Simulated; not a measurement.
# How many bands does the GW gap of CsSnBr3 (Pm-3m) need?, part 2 of 2

Aim: see how the G0W0 gap of CsSnBr3 (Pm-3m) on PBE moves with empty bands and screening cutoff, and what each rung costs.

G0W0 on PBE, plane waves, PAW. Known limits of the many-body steps: not at the basis limit; no spin-orbit coupling; coarse k mesh.

So far. Step 2 (452 empty bands, screening to 100 eV): The gap on the mesh goes from 0.50 eV to 0.98 eV, a correction of +0.48 eV. Between the two edge states, bare exchange in place of the xc potential would open the gap by 4.31 eV, and correlation takes back 3.82 eV. Step 3 (914 empty bands, screening to 160 eV): Against the run with 4×4×4 mesh, 452 empty bands, screening to 100 eV, hard PAW files, the gap moves by +0.07 eV.

## (4) 1576 empty bands, screening to 230 eV

input.yaml reads:

```yaml
crystal:
  lattice:
    - [5.83900561, 0.0, 0.0]
    - [0.0, 5.83900561, 0.0]
    - [0.0, 0.0, 5.83900561]
  atoms:
    - { symbol: Cs, position: [0.0, 0.0, 0.0] }
    - { symbol: Sn, position: [0.5, 0.5, 0.5] }
    - { symbol: Br, position: [0.5, 0.0, 0.5] }
    - { symbol: Br, position: [0.5, 0.5, 0.0] }
    - { symbol: Br, position: [0.0, 0.5, 0.5] }
kpoints:
  mp_grid: { grid: [4, 4, 4] }
hamiltonian:
  xc: pbe
  pseudopotentials: { kind: paw, source: dft }
scf:
  occupations: { method: fixed }
gw:
  n_empty_bands: 1576
  ecut_chi: 230.0
  qp_bands: [v2, c2]
  qp_kpoints: band_edges
  screening: { model: contour_deformation }
```

Command:

```
> dft run input.yaml --threads 4 --pin off --max-ram 138240MiB --backend cuda --events-out ev --progress --plain --runs-dir out --devices 1 --max-vram 26GiB
```

Numbers of over 12 decimals in the logs are rounded to 6 here.

The log of the run:

```text
GPUs: using 1 of 1 available (devices: 1).
[...]
GPU FFT provider: cuFFT
GPU libraries: cuBLAS 13.8.2, cuFFT 12.4.0, cuSOLVER 12.3.4
Crystal: 5 atoms, lattice volume = 199.075 Å³
Basis set: ecut = 680 eV, 8121 PW (Γ)
Bands: 50, of which v1, the nominal top of the filled ones, is band 41 counted from 1 (40 counted from 0)
Symmetry: 48 space group operations
[...]
k-points: 10 of 64
[...]
8    42      6.6601    -8.4254    -3.5911   -12.0523  0.7248     6.6960     6.6959  root
     8    43      6.6601    -8.4254    -3.5911   -12.0523  0.7248     6.6960     6.6959  root
     9    40      3.3903   -19.5952     2.5608   -15.8093  0.6906     2.1744     2.1652  root
     9    41      5.8904   -18.0533     0.0768   -17.3259  0.7194     5.2305     5.2399  root
     9    42      6.3899    -7.9760    -3.5452   -11.5550  0.7287     6.4237     6.4236  root
     9    43      6.3899    -7.9760    -3.5452   -11.5550  0.7287     6.4237     6.4236  root
[key lines of the parts left out:]
SCF converged after 9 iterations
Free energy (F): -33838.347639 eV
Fermi energy:    5.890400 eV
```

Run time: 1.8 min. Hardware: 1 × NVIDIA H100 80GB HBM3 (shared by 3 runs) with 4 threads of AMD EPYC 7R13 (Zen 3), shared host; peak memory 8.4 GiB.

This step gave:

- bands summed: 1617
- RPA ε∞ on this mesh (eigenvalues): 23.31, 23.31, 23.31
- plane waves in the screening matrix: 1575
- G0W0 gap on the mesh: 1.184 eV
- k of the valence top: -0.5, -0.5, -0.5
- k of the conduction bottom: -0.5, -0.5, -0.5
- starting gap on the mesh: 0.4995 eV
- least direct G0W0 gap on the computed points: 1.184 eV

Against the run with 4×4×4 mesh, 914 empty bands, screening to 160 eV, hard PAW files, the gap moves by +0.13 eV.

## (5) Changing the k mesh: 6×6×6 mesh, 452 empty bands, screening to 100 eV, hard PAW files

Only the mesh changes. It samples the long-range screening, which converges on its own terms. Bands and cutoff differ from the step before, so it is read against an earlier run that matches them.

Edit input.yaml of step 4 so:

```diff
@@ -12,3 +12,3 @@
 kpoints:
-  mp_grid: { grid: [4, 4, 4] }
+  mp_grid: { grid: [6, 6, 6] }
 hamiltonian:
@@ -19,4 +19,4 @@
 gw:
-  n_empty_bands: 1576
-  ecut_chi: 230.0
+  n_empty_bands: 452
+  ecut_chi: 100.0
   qp_bands: [v2, c2]
```

The log of the run:

```text
GPUs: using 1 of 1 available (devices: 1).
[...]
GPU FFT provider: cuFFT
GPU libraries: cuBLAS 13.8.2, cuFFT 12.4.0, cuSOLVER 12.3.4
Crystal: 5 atoms, lattice volume = 199.075 Å³
Basis set: ecut = 680 eV, 8121 PW (Γ)
Bands: 50, of which v1, the nominal top of the filled ones, is band 41 counted from 1 (40 counted from 0)
Symmetry: 48 space group operations
[...]
k-points: 20 of 216
[...]
17    41      4.7806   -16.5894     0.5295   -15.6800  0.7257     4.3761     4.4007  root ?
[...]
19    40      3.3821   -19.5942     2.8041   -15.8116  0.7012     2.4139     2.4036  root
    19    41      5.8911   -17.7700     0.1379   -17.3270  0.7351     5.5748     5.5860  root
    19    42      6.3971    -8.0965    -3.2678   -11.5568  0.7419     6.5929     6.5894  root
    19    43      6.3971    -8.0965    -3.2678   -11.5568  0.7419     6.5929     6.5894  root
[key lines of the parts left out:]
SCF converged after 9 iterations
Free energy (F): -33838.396052 eV
Fermi energy:    5.891106 eV
```

The job ended after 98 s (1 × NVIDIA H100 80GB HBM3 (shared by 3 runs) with 4 threads; peak memory 3.6 GiB; 2.8 min of CPU time).

Numbers from this step:

- bands summed: 493
- RPA ε∞ on this mesh (eigenvalues): 11.45, 11.45, 11.45
- plane waves in the screening matrix: 461
- G0W0 gap on the mesh: 1.003 eV
- k of the valence top: -0.5, -0.5, -0.5
- k of the conduction bottom: -0.5, -0.5, -0.5
- starting gap on the mesh: 0.5060 eV
- least direct G0W0 gap on the computed points: 1.003 eV

Against the run with 4×4×4 mesh, 452 empty bands, screening to 100 eV, hard PAW files, the gap moves by +0.02 eV.

## (6) Side by side

Times are wall times on 1 × NVIDIA H100 80GB HBM3 (shared by 3 runs) with 4 threads of AMD EPYC 7R13 (Zen 3), shared host, good to a factor of about two.

```csv
mesh,files,frequency,bands summed,cutoff (eV),start (eV),G0W0 (eV),time,host memory (GiB)
4×4×4,hard PAW,contour deformation,493,100,0.500,0.982,40 s,2.4
4×4×4,hard PAW,contour deformation,955,160,0.500,1.050,66 s,4.3
4×4×4,hard PAW,contour deformation,1617,230,0.500,1.184,1.8 min,8.4
6×6×6,hard PAW,contour deformation,493,100,0.506,1.003,98 s,3.6
```

The parts of the quasiparticle energy at the two band edges (eV; QP = start + Σx + Σc − Vxc):

```csv
run,edge,start,Σx,Σc,Vxc,Z,QP
493 bands,valence top,5.89,-18.05,0.42,-17.33,0.72,5.58
493 bands,conduction bottom,6.39,-7.98,-3.41,-11.55,0.73,6.56
955 bands,valence top,5.89,-18.05,0.25,-17.33,0.72,5.42
955 bands,conduction bottom,6.39,-7.98,-3.50,-11.55,0.73,6.47
1617 bands,valence top,5.89,-18.05,0.08,-17.33,0.72,5.24
1617 bands,conduction bottom,6.39,-7.98,-3.55,-11.55,0.73,6.42
```

## (7) Results

```
493 bands, 100 eV  : 0.982 eV
955 bands, 160 eV  : 1.050 eV
1617 bands, 230 eV : 1.184 eV
mesh and start     : 4×4×4, PBE
```

In words: From 493 to 1617 bands the gap moves by +0.20 eV while the time grows 2.7-fold. Σc changes by −0.34 eV at the valence top and −0.14 eV at the conduction bottom, so the valence edge carries most of the change. On the 6×6×6 mesh in place of 4×4×4 the gap differs by +0.02 eV, of which +0.01 eV is already in the start. Gaps are over the mesh's points; an edge off the mesh would be missed. The 4×4×4 mesh is coarse for this cell (its supercell is 23 Å along the shortest edge). The RPA ε∞ on it, from the PBE start, is 23.31; such meshes misread the long-range screening, most where the gap is narrow. This is the ideal cubic cell; many perovskites, halides above all, are cubic only on average, and local tilts or off-centring can widen the gap. The many-body steps are scalar-relativistic: spin-orbit coupling is not in them.

[Paths, hosts, dates, memory and timing lines, banners, echoed tables and standing remarks are left out of the program output.]

[Logs are printed without paths, hosts, clocks, repeated set-up lines and the standing remarks that a program may print on its own settings, such as how far it seeks lower states.]

[Runs of the session that timed out or met a known fault of the program may be left out.]

[Cells called generated may have been cut or substituted from an entry of the Crystallography Open Database or the Materials Project.]

[Hosts, paths, dates, database ids (printed as entryN), source tags and the programs' standing remarks are cut or masked in the printed files.]
